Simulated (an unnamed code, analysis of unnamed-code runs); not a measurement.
# H adatom (on top) on monolayer As2S3

Question: how strongly does the H adatom (on top) bind to monolayer As2S3, in which spin state, and does it put states into the gap? Model: a cell of 30 host atoms with 1 H put in, with vacuum above and below.

Calculated with the unnamed code; plane-wave PAW DFT, PBEsol; supercells relaxed in a periodic cell with vacuum, the primitive cell and the final single points with the Coulomb interaction cut along the normal.

Report form: the programs' logs are mostly left out.

## 1. Set-up

The cell holds 31 atoms: 12 As, 18 S and 1 H. Its edges and angles: a = 12.473 Å, b = 11.368 Å, c = 37.000 Å, α = 90.0°, β = 90.0°, γ = 90.0°. It derives from As2S3 (As2S3 monolayer (from P2_1/c)), repeated 3×1×1. Vacuum lies along c. Nearest the centre at fractional (0.618, 0.363, 0.571): H31 at 0.00 Å, S16 at 1.30 Å, As12 at 2.93 Å, As24 at 3.47 Å, As22 at 3.67 Å, S29 at 3.92 Å, S19 at 4.09 Å, S20 at 4.34 Å.

Coordinates:

```xyz
31
Lattice="12.4727 0.0755 0.0000 -0.0652 11.3674 0.0000 0.0000 0.0000 37.0000" Properties=species:S:1:pos:R:3
As   -0.0200   -0.0010   17.8492
As    2.0262    5.6953   19.1508
As    2.0086    8.8835   19.1530
As   -0.0375    3.1872   17.8470
S     1.4136    9.7674   17.1670
S     3.5250    4.0963   19.8330
S     3.4885   10.5002   19.8351
S     1.4423    4.8039   17.1649
S     1.3025    1.6012   18.8438
S     3.3487    7.2974   18.1562
As    4.1376    0.0242   17.8492
As    6.1838    5.7205   19.1508
As    6.1662    8.9087   19.1530
As    4.1200    3.2124   17.8470
S     5.5712    9.7925   17.1670
S     7.6826    4.1214   19.8330
S     7.6461   10.5254   19.8351
S     5.5999    4.8291   17.1649
S     5.4601    1.6263   18.8438
S     7.5063    7.3226   18.1562
As    8.2952    0.0494   17.8492
As   10.3414    5.7456   19.1508
As   10.3238    8.9338   19.1530
As    8.2776    3.2375   17.8470
S     9.7288    9.8177   17.1670
S    11.8402    4.1466   19.8330
S    11.8037   10.5505   19.8351
S     9.7575    4.8543   17.1649
S     9.6177    1.6515   18.8438
S    11.6639    7.3478   18.1562
H     7.6871    4.1751   21.1328
```

The cell's shortest repeat is 11.4 Å.

## 2. The perfect sheet

One layer is cut from the bulk crystal and relaxed, atoms and in-plane cell, with the Coulomb interaction cut along the normal so that the layer doesn't feel its images.

cell/input.yaml reads:

```yaml
crystal:
  lattice:
    - [4.256, 0.0, 0.0]
    - [-0.136185, 11.474192, 0.0]
    - [0.0, 0.0, 26.820043]
  atoms:
    - { symbol: As, position: [0.0, 0.0, 0.4791856] }
    - { symbol: As, position: [0.5, 0.5, 0.5208144] }
    - { symbol: As, position: [0.50202, 0.77792, 0.5254315] }
    - { symbol: As, position: [0.00202, 0.27792, 0.4745685] }
    - { symbol: S, position: [0.35463, 0.86318, 0.4540362] }
    - { symbol: S, position: [0.85463, 0.36318, 0.5459638] }
    - { symbol: S, position: [0.85264, 0.91731, 0.5525734] }
    - { symbol: S, position: [0.35264, 0.41731, 0.4474266] }
    - { symbol: S, position: [0.30378, 0.14235, 0.5155474] }
    - { symbol: S, position: [0.80378, 0.64235, 0.4844526] }
  periodic: [true, true, false]
basis:
  ecutwfc: 420
  xc_grid: 2
hamiltonian:
  xc: pbesol
kpoints:
  mp_grid: { grid: [8, 3, 1] }
scf:
  occupations: { method: fermi_dirac, width: 0.02 }
  max_iter: 60
relax:
  f_tol: 0.005
  max_steps: 60
  cell: {}
output:
  forces: true
checkpoint:
  write: "../cell.run"
  compress: false
  write_wavefunctions: false
  write_every: 100000
```

The run is started by

```
dft run input.yaml --threads 4 --pin off --max-ram 10362MiB --backend cpu --events-out ev --progress --plain --runs-dir out
```

Wall time 2.7 min (4 threads of Arm Neoverse V1, shared host); peak memory 2.4 GiB; 11 min of CPU time.

The in-plane vectors went from 4.256 and 11.475 Å, as in the bulk, to 4.158 and 11.368 Å; the layer is 2.67 Å thick between its outer atoms.

## 3. Does the sheet stay flat and symmetric?

The defect-free supercell is relaxed from atoms displaced by 0.08 Å at random. A buckling or a charge-density wave of the sheet itself would otherwise be counted to the defect.

pristine.relax/input.yaml reads:

```yaml
crystal:
  lattice:
    - [12.4727143382, 0.0754895335, 0.0]
    - [-0.0651954262, 11.3674005137, 0.0]
    - [0.0, 0.0, 15.0]
  atoms:
    - { symbol: As, position: [-0.0016003916, -7.51902e-05, 0.4566126364] }
    - { symbol: As, position: [0.1650662751, 0.4999248098, 0.5433873636] }
    - { symbol: As, position: [0.1651218918, 0.7803923834, 0.5435301028] }
    - { symbol: As, position: [-0.0015447749, 0.2803923834, 0.4564698972] }
[... 20 atom lines left out ...]
    - { symbol: S, position: [0.7844929505, 0.8584628652, 0.4111332171] }
    - { symbol: S, position: [0.9511596171, 0.3584628652, 0.5888667829] }
    - { symbol: S, position: [0.9511782152, 0.9218233735, 0.5890061003] }
    - { symbol: S, position: [0.7845115485, 0.4218233735, 0.4109938997] }
    - { symbol: S, position: [0.7718306675, 0.1401565681, 0.5229197723] }
    - { symbol: S, position: [0.9384973341, 0.6401565681, 0.4770802277] }
basis:
  ecutwfc: 420
  xc_grid: 2
hamiltonian:
  xc: pbesol
kpoints:
  mp_grid: { grid: [1, 1, 1] }
scf:
  occupations: { method: fermi_dirac, width: 0.01 }
  max_iter: 60
output:
  forces: true
relax:
  f_tol: 0.015
  max_steps: 100
  random_displacement: { amplitude: 0.08, seed: 1701 }
```

Run time: 33 s. Hardware: 4 threads; peak memory 1.6 GiB; 2.1 min of CPU time.

At the zone centre alone the symmetric supercell lies within 1 meV an atom of the primitive cell's dense mesh.

It ends 0.024 eV below the symmetric cell, so the symmetric sheet is kept as the host.

## 4. Band edges against the vacuum level

With the interaction cut along the normal, the potential far from the sheet is the zero of energy, so band edges and defect states of different cells share one scale, as long as a cell has no dipole along the normal.

host/input.yaml reads:

```yaml
crystal:
  lattice:
    - [4.1575714461, 0.0251631778, 0.0]
    - [-0.0651954262, 11.3674005137, 0.0]
    - [0.0, 0.0, 37.0]
  atoms:
    - { symbol: As, position: [-0.0048011747, -7.51902e-05, 0.4824105283] }
    - { symbol: As, position: [0.4951988253, 0.4999248098, 0.5175894717] }
    - { symbol: As, position: [0.4953656754, 0.7803923834, 0.517647339] }
    - { symbol: As, position: [-0.0046343246, 0.2803923834, 0.482352661] }
    - { symbol: S, position: [0.3534788514, 0.8584628652, 0.4639729259] }
    - { symbol: S, position: [0.8534788514, 0.3584628652, 0.5360270741] }
    - { symbol: S, position: [0.8535346456, 0.9218233735, 0.5360835542] }
    - { symbol: S, position: [0.3535346456, 0.4218233735, 0.4639164458] }
    - { symbol: S, position: [0.3154920024, 0.1401565681, 0.5092917996] }
    - { symbol: S, position: [0.8154920024, 0.6401565681, 0.4907082004] }
  periodic: [true, true, false]
basis:
  ecutwfc: 420
  xc_grid: 2
hamiltonian:
  xc: pbesol
kpoints:
  mp_grid: { grid: [3, 1, 1] }
  band_path: { path: [VBM, CBM], npoints: 1 }
scf:
  occupations: { method: fixed }
  max_iter: 60
output:
  forces: true
  eigenvalues: true
  write_potential: true
  volumetric_format: npy
```

Elapsed: 3.6 min, on 4 threads; peak memory 3.1 GiB.

The band edges were searched for over the zone, on the density of this mesh. The valence top lies 5.78 eV and the conduction bottom 3.82 eV below the vacuum level: a gap of 1.96 eV.

## 5. Relaxing the neutral defect

Atoms start from random displacements, so no symmetry is imposed. The relaxation runs in a plain periodic cell, 22 Å high against 37 Å with the cut-off, with 19 Å between the perfect sheet and its image; that is cheaper, but a defect with a dipole feels the field of its images there. The electron count is odd, and the moment is held at 1 μB.

q0_M1.relax_smeared/input.yaml reads:

```yaml
crystal:
  lattice:
    - [12.47271434, 0.07548953, 0.0]
    - [-0.06519543, 11.36740051, 0.0]
    - [0.0, 0.0, 22.0]
  atoms:
    - { symbol: As, position: [-0.00160039, -7.519e-05, 0.47041771] }
    - { symbol: As, position: [0.16506628, 0.49992481, 0.52958229] }
    - { symbol: As, position: [0.16512189, 0.78039238, 0.52967962] }
    - { symbol: As, position: [-0.00154477, 0.28039238, 0.47032038] }
    - { symbol: S, position: [0.11782628, 0.85846287, 0.43940901] }
    - { symbol: S, position: [0.28449295, 0.35846287, 0.56059099] }
    - { symbol: S, position: [0.28451155, 0.92182337, 0.56068598] }
    - { symbol: S, position: [0.11784488, 0.42182337, 0.43931402] }
[... 19 atom lines left out ...]
    - { symbol: S, position: [0.78451155, 0.42182337, 0.43931402] }
    - { symbol: S, position: [0.77183067, 0.14015657, 0.51562712] }
    - { symbol: S, position: [0.93849733, 0.64015657, 0.48437288] }
    - { symbol: H, position: [0.61821, 0.36318, 0.61967145] }
basis:
  ecutwfc: 420
  xc_grid: 2
hamiltonian:
  xc: pbesol
kpoints:
  mp_grid: { grid: [1, 1, 1] }
magnetization:
  spin_polarized: true
  initial_magnetization: 1
  spin_locking: { lock_magnetization: hard }
scf:
  occupations: { method: fermi_dirac, width: 0.01 }
  max_iter: 60
output:
  forces: true
relax:
  f_tol: 0.03
  max_steps: 80
  random_displacement: { amplitude: 0.03, seed: 1651 }
```

It took 4 min on 4 threads; peak memory 3.5 GiB.

In the next tables energies count from the displaced start, and moves from the positions in the input.

The steps of the relaxation:

```tsv
step	energy less that of the first step (eV)	largest force component (eV/Å)
1	0.0000	3.0993
2	-0.6751	1.5722
3	-0.9838	1.2362
4	-1.1575	0.4943
5	-1.1185	0.2883
6	-1.2082	0.1066
7	-1.2166	0.0411
8	-1.2179	0.0178
```

Relaxation step 5 was tried and not accepted.

The atoms that moved most (Å, from the sites as typed, ahead of the random displacement, the mean shift of all atoms taken out):

```tsv
atom	dx	dy	dz	length
H31	-0.132	0.648	0.218	0.697
As24	0.207	-0.169	-0.554	0.615
S16	-0.111	0.094	0.295	0.329
S29	0.032	-0.003	-0.222	0.224
S18	0.149	-0.023	0.157	0.217
As12	-0.057	0.064	0.155	0.177
As21	0.031	-0.060	-0.113	0.131
S25	0.003	-0.103	-0.040	0.111
```

The relaxed structure:

```xyz
31
Lattice="12.4727 0.0755 0.0000 -0.0652 11.3674 0.0000 0.0000 0.0000 22.0000" Properties=species:S:1:pos:R:3
As   -0.0346   -0.0397   10.3077
As    2.0337    5.6619   11.6867
As    1.9915    8.8739   11.6734
As   -0.0354    3.1787   10.2988
S     1.3961    9.7069    9.6699
S     3.5291    4.0547   12.3481
S     3.4407   10.5198   12.3343
S     1.4369    4.8155    9.6868
S     1.2609    1.5730   11.3068
S     3.3223    7.2763   10.6871
As    4.1262    0.0021   10.3395
As    6.1211    5.7877   11.8059
As    6.2028    8.9662   11.7172
As    4.1840    3.2212   10.3592
S     5.5430    9.7447    9.7078
S     7.5662    4.2186   12.6280
S     7.6889   10.6111   12.2881
S     5.7435    4.8096    9.8213
S     5.4582    1.5896   11.3253
S     7.4783    7.3293   10.7546
As    8.3205   -0.0068   10.2362
As   10.3061    5.6816   11.6850
As   10.2991    8.9094   11.6546
As    8.4791    3.0724    9.7928
S     9.7261    9.7179    9.6265
S    11.7999    4.0786   12.3034
S    11.7702   10.5438   12.3028
S     9.7720    4.8609    9.6111
S     9.6439    1.6514   11.1216
S    11.6161    7.2940   10.6935
H     7.5493    4.8266   13.8510
```

With the common shift of the atoms taken out, the largest displacement is 0.70 Å, and the sheet with its defect is 1.57 Å thicker than the perfect one.

The adatom ends 1.22 Å above the sheet's highest atom, with S16 at 1.37 Å, As12 at 2.67 Å, As22 at 3.61 Å and S20 at 3.98 Å nearest.

## 6. Energies and states on the vacuum scale

Single points with the cut-off give energies without the images along the normal, and levels against the vacuum; the images in the plane remain.

The cell differs from the one that the last finished run ended in (c 22.000 → 37.000 Å).

q0_M1.point.pbesol/input.yaml reads:

```yaml
crystal:
  lattice:
    - [12.47271434, 0.07548953, 0.0]
    - [-0.06519543, 11.36740051, 0.0]
    - [0.0, 0.0, 37.0]
  atoms:
    - { symbol: As, position: [-0.00279023, -0.00346993, 0.48129024] }
    - { symbol: As, position: [0.16564908, 0.49698183, 0.51856062] }
[... 9 atom lines left out ...]
    - { symbol: As, position: [0.49340337, 0.50587375, 0.52178228] }
[... 3 atom lines left out ...]
    - { symbol: S, position: [0.60854017, 0.36707399, 0.544001] }
[... 5 atom lines left out ...]
    - { symbol: As, position: [0.82887766, 0.49430812, 0.51851352] }
[... 1 atom line left out ...]
    - { symbol: As, position: [0.68120226, 0.26576125, 0.46737188] }
[... 4 atom lines left out ...]
    - { symbol: S, position: [0.77393484, 0.14013841, 0.50328659] }
[... 1 atom line left out ...]
    - { symbol: H, position: [0.60746256, 0.42056672, 0.57705299] }
  periodic: [true, true, false]
basis:
  ecutwfc: 420
  xc_grid: 2
hamiltonian:
  xc: pbesol
kpoints:
  mp_grid: { grid: [1, 1, 1] }
magnetization:
  spin_polarized: true
  initial_magnetization: 1
  spin_locking: { lock_magnetization: hard }
scf:
  occupations: { method: fermi_dirac, width: 0.01 }
  max_iter: 60
output:
  forces: true
  eigenvalues: true
  eigenstates: { localisation: true }
  populations: true
  band_densities: [{ bands: [v1, v1] }, { bands: [c1, c1] }]
  dos: { e_range: [-4, 4], de: 0.05, method: smearing }
  write_density: true
  write_potential: true
  volumetric_format: npy
checkpoint:
  write: "../q0_M1.point.pbesol.run"
  compress: false
  write_wavefunctions: false
  write_every: 100000
```

Wall time 1.9 min (4 threads); peak memory 5.8 GiB.

With the cut-off the largest force on the relaxed structure is 0.023 eV/Å, so the structure stays at rest.

From eigenstates.tsv, first k-point; energies on the run's zero. The participation number counts the atoms that a state is spread over, of 31; bands count from 0.

```tsv
spin	band	energy (eV)	occupation	participation	largest share on	share
down	138	-6.161	1.00	12.3	S15	0.20
down	139	-6.142	1.00	13.9	S7	0.15
down	140	-6.125	1.00	14.8	S17	0.13
down	141	-5.994	1.00	22.2	S10	0.08
down	142	-5.848	1.00	20.6	S20	0.07
down	143	-5.767	1.00	20.7	S16	0.08
down	144	-4.326	0.00	5.0	As24	0.42
down	145	-3.531	0.00	21.9	As3	0.08
down	146	-3.244	0.00	23.8	As13	0.07
down	147	-3.188	0.00	23.8	As23	0.07
down	148	-3.092	0.00	25.5	As2	0.06
up	139	-6.156	1.00	15.6	S27	0.13
up	140	-6.144	1.00	16.8	S5	0.12
up	141	-6.005	1.00	21.9	S10	0.09
up	142	-5.869	1.00	20.2	S20	0.08
up	143	-5.786	1.00	20.6	S20	0.08
up	144	-4.849	1.00	4.8	As24	0.42
up	145	-3.571	0.00	22.6	As3	0.07
up	146	-3.276	0.00	22.9	As22	0.08
up	147	-3.202	0.00	24.0	As23	0.07
up	148	-3.105	0.00	25.0	As14	0.07
up	149	-3.084	0.00	15.1	As21	0.13
```

Under PBEsol at the zone centre alone, the highest filled state is spin up, spread over 5 of 31 atoms, and the lowest empty one, 0.52 eV above it, is spin down, spread over 5 of 31 atoms.

Löwdin populations of the atoms near the centre, and their excess over far atoms of the same element, which can also hold differences between inequivalent host sites (the log counts sites from 0):

```tsv
atom	distance from the centre (Å)	electrons	excess
H31	0.70	0.851	-
S16	1.01	6.156	-0.026
As12	2.90	14.564	-0.003
As22	3.59	14.586	0.019
S29	4.06	6.147	-0.034
As24	4.07	14.780	0.213
S19	4.12	6.187	0.005
S20	4.28	6.194	0.012
```

The largest moments in the atoms' spheres: As24 0.20, S29 0.06, As22 0.03, S28 0.02, S18 0.02, S25 0.01 μB.

Spin density in the cb plane at fractional x = 0.618, through the centre, with atoms of S and H within 0.45 Å of it.

Ten even steps from '0' (0.00 e/Å³) to '9' (0.12 e/Å³), each cell a mean:
```
00000000000000000000000000000000000000000000
00000000000000000000000000000000000000000000
00000000000000000000000000000000000000000000
00000000000000000000000000000000000000000000
00000000000000000000000000000000000000000000
00000000000000000000000000000000000000000000
00000000000000000000000000000000000000000000
00000000000000000000000000000000000000000000
00000000000000000000000000000000000000000000
00000000000000000000000000000000000000000000
00000000000000000000000000000000000000000000
00000000000000000000000000000000000000000000
00000000000000000000000000000000000000000000
00000000000000000000001100000000000000000000
00000000000011100000000000000000000000000000
00000000000134321000100000000000000000000000
00000000000279731000110000000000000000000000
00000000000169731000000000000000000000000000
00000000000024310000000000000000000000000000
00000000000000000000000000000000000000000000
00000000000000000000000000000000000000000000
00000000000000000000000000000000000000000000
00000000000000000000000000000000000000000000
00000000000000000000000000000000000000000000
```
Columns run along c (16.0 Å, from fractional 0.35 to 0.79 of the cell), rows up along b (11.4 Å). Atoms in or near the plane, at fractional coordinates: S at (0.54, 0.37), S at (0.53, 0.93), S at (0.49, 0.64), H at (0.58, 0.42).

Valence density in the cb plane at fractional x = 0.618, through the centre, with atoms of S and H within 0.45 Å of it. It is the smooth field of the valence electrons, not physical close to the nuclei.

Ten steps, logarithmic in the rise over the least value, from '0' (0.0 e/Å³) to '9' (2.1 e/Å³), each cell a mean:
```
00000000135799877888864200000000000000000000
00000000124566667867874200000000000000000000
00000000012344456888763100000000000000000000
00000000011222345677642100000000000000000000
00000000001122334554321000000000000000000000
00000000001233444433210000000000000000000000
00000000001356776532100000000000000000000000
00000000012578887642100000000000000000000000
00000000013578788642100000000000000000000000
00000000012468887642100000000000000000000000
00000000001346665432110000000000000000000000
00000000001123344443322210000000000000000000
00000000001112223455555531000000000000000000
00000000011222224678888853100000000000000000
00000000112333235787788752100000000000000000
00000001134554434787787531000000000000000000
00000001346776544578875310000000000000000000
00000001356887543345543100000000000000000000
00000001346666432222211000000000000000000000
00000001234444322111000000000000000000000000
00000000122333322110000000000000000000000000
00000000123444432211100000000000000000000000
00000000124677654444321000000000000000000000
00000000135799866677642100000000000000000000
```
Columns run along c (16.0 Å, from fractional 0.35 to 0.79 of the cell), rows up along b (11.4 Å). Atoms in or near the plane, at fractional coordinates: S at (0.54, 0.37), S at (0.53, 0.93), S at (0.49, 0.64), H at (0.58, 0.42).

Electrostatic potential energy in the cb plane at fractional x = 0.618, through the centre, with atoms of S and H within 0.45 Å of it. With pseudopotentials it is smooth inside the atoms' cores, unlike the true potential.

Values in eV, 13 rows by 16 columns, each cell a mean:
```
  0   0   0  -3 -17 -15 -26 -21  -1   0   0   0   0   0   0   0
  0   0   0  -1  -3  -5 -20 -15  -1   0   0   0   0   0   0   0
  0   0   0   0  -1  -2  -4  -2  -1   0   0   0   0   0   0   0
  0   0   0   0  -5 -14  -3  -1  -1   0   0   0   0   0   0   0
  0   0   0   0 -15 -28  -8  -1  -1   0   0   0   0   0   0   0
  0   0   0   0  -6 -16  -3  -1  -1  -1   0   0   0   0   0   0
  0   0   0   0   0  -2  -3  -3  -4  -1  -1   0   0   0   0   0
  0   0   0   0  -1  -1 -14 -23 -19  -2  -1   0   0   0   0   0
  0   0   0  -4  -9  -3 -17 -26  -6  -1   0   0   0   0   0   0
  0   0   0  -7 -20  -4  -3  -5  -1   0   0   0   0   0   0   0
  0   0   0  -3  -7  -2   0   0   0   0   0   0   0   0   0   0
  0   0   0  -1  -4  -3   0   0   0   0   0   0   0   0   0   0
  0   0   0  -3 -18 -14  -7  -4   0   0   0   0   0   0   0   0
```
Columns run along c (16.0 Å, from fractional 0.35 to 0.79 of the cell; values clipped at the 3rd and 97th percentile), rows up along b (11.4 Å). Atoms in or near the plane, at fractional coordinates: S at (0.54, 0.37), S at (0.53, 0.93), S at (0.49, 0.64), H at (0.58, 0.42).

Formation energy from total energies, with H (H2 molecule) as references:

```tsv
total moment (μB)	formation energy (eV)
1	0.79
```

Levels in the gap that spread over about a quarter of the atoms at most (wider ones, and those within about 0.1 eV of an edge, are left out):

```tsv
spin	occupation	above the perfect sheet's valence top (eV)	atoms it spreads over
down	0.00	1.46	5.0
up	1.00	0.93	4.8
```

## 7. Results

* valence top of the perfect sheet below vacuum: 5.78 eV
* gap of the perfect sheet (PBEsol): 1.96 eV
* largest displacement, common shift taken out: 0.70 Å
* height of the adatom over the sheet's highest atom: 1.22 Å
* shortest bond of the adatom: S 1.37 Å
* formation energy, elements as references (PBEsol): 0.79 eV
* moment of the lowest state among those obtained: 1 μB
* levels over 0.1 eV inside the gap, on about a quarter of the atoms or fewer: 2

Under PBEsol the neutral adatom costs 0.79 eV against the perfect sheet and the elements' reference phases, with the moment held at 1 μB, the only one obtained. A positive value against the bulk element means that adatoms would rather gather into the element's own phase than spread over the sheet. 2 localised Kohn–Sham levels lie inside the gap, counting those on about a quarter of the atoms or fewer and clear of the band edges; the highest filled one is 0.93 eV above the valence top; the lowest empty one is 0.51 eV below the conduction bottom. What this leaves open: the images lie 11.4 Å apart in the plane; semilocal functionals make the gap too small and spread bound carriers; Kohn–Sham levels are not transition levels, and excitons, strong in sheets, are left out; a free-standing sheet, no substrate.

[Logs are printed without paths, hosts, clocks, repeated set-up lines and the standing remarks that a program may print on its own settings, such as how far it seeks lower states.]

[Hosts, paths, dates, database ids (printed as entryN), source tags and the programs' standing remarks are cut or masked in the printed files.]

[Maps of the electrostatic potential energy from the unnamed code leave out the sawtooth potential of an applied field or a dipole correction, so their vacuum need not be flat.]
